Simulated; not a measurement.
Records of electronic-structure calculations.

## The energy per atom of Fe2O3 (R-3c)

It takes space group R-3c (No. 167, trigonal). The conventional cell has a = 5.098 Å, b = 5.098 Å, c = 13.776 Å, α = 90.00°, β = 90.00°, γ = 120.00°. Fe has 6 O at 1.97 to 2.12 Å nearest. O has 4 Fe at 1.97 to 2.12 Å nearest. Farther neighbours and most contacts between anions are not listed.

```
method                                             : plane-wave PAW DFT, r2SCAN; relaxation of a reference phase for chemical potentials; PAW set soft_1
program                                            : unnamed code
settings                                           : cutoff 500 eV, 9×9×9 k-mesh, smearing width 0.05 eV, PAW set soft 1, starting moments 4 4 4 4 0 0 0 0 0 0 μB
cost                                               : 1 run, 3.2 min in all on 4 threads of Arm Neoverse V1, shared host (the runs of this entry)
notes                                              : In doubt: warnings of the run leave room for a lower electronic state, so energies may not be the lowest and differences between runs may mislead; on Fe and Co compounds r2SCAN can change the orbital order between nearby geometries, unless the shell is half filled, which bears on forces and vibrations. The run is spin-polarised, with a total moment of 20.00 μB a cell (absolute 20.00). The program’s warnings: other magnetic order.
formation energy from Fe (bcc) and O (O2 molecule) : -1.526 eV/atom
volume per atom, start and end                     : 10.31 and 10.34 Å³
cell vectors at the end, lengths                   : 5.454, 5.454, 5.454 Å
total moment per atom                              : 2.00 μB
```

The cell grew by 0.3 % in volume. The energy per atom is on the program's own zero and has a meaning only in differences between runs alike.

[Logs are printed without paths, hosts, clocks, repeated set-up lines and the standing remarks that a program may print on its own settings, such as how far it seeks lower states.]

[Hosts, paths, dates, database ids (printed as entryN), source tags and the programs' standing remarks are cut or masked in the printed files.]
